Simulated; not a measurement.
# H-MoSe2: band edges from 1 to 3 sheets (PBEsol)

How do the band edges of H-MoSe2 move as sheets are stacked?

All values are computed: unnamed code, PBEsol, plane waves, scalar-relativistic unless marked; slabs or sheets with vacuum, the vacuum level from the planar mean of the electrostatic potential.

| sheets | ionisation potential (eV) | affinity (eV) | gap (eV) | gap on the path |
| --- | --- | --- | --- | --- |
| 1 | 5.40 | 3.90 | 1.50 | direct at K |
| 2 | 4.78 | 3.96 | 0.82 | indirect, from Γ to K |
| 3 | 4.69 | 4.02 | 0.67 | indirect, from Γ to a point between K and Γ |

From 1 to 3 sheets the gap goes from 1.50 to 0.67 eV: the valence top moves up by 0.71 eV and the conduction bottom down by 0.12 eV. Most of the change is in the valence band. Levels whose orbitals reach out of the sheet split into bonding and antibonding partners across the gap between sheets, and the partner nearer the gap forms the new edge.

Kohn–Sham gaps are too small, and the added screening by further sheets, which shifts true quasiparticle edges, is missing.

Measured cost of this study's runs, whether or not they are used above (MoSe2, cutoff 420 eV), all on 4 threads of Arm Neoverse V2, shared host:

| run | level | atoms | k-mesh | wall time |
| --- | --- | --- | --- | --- |
| relaxation of atoms | PBEsol+D3(BJ) | 3 | 6×6×1 | 2.8 s |
| SCF, states at listed k-points, fields at the nuclei and DOS | PBEsol | 3 | 12×12×1 | 7.1 s |
| relaxation of atoms | PBEsol+D3(BJ) | 6 | 6×6×1 | 6.7 s |
| SCF, states at listed k-points, fields at the nuclei and DOS | PBEsol | 6 | 12×12×1 | 20 s |
| relaxation of atoms | PBEsol+D3(BJ) | 9 | 6×6×1 | 20 s |
| SCF, states at listed k-points, fields at the nuclei and DOS | PBEsol | 9 | 12×12×1 | 43 s |
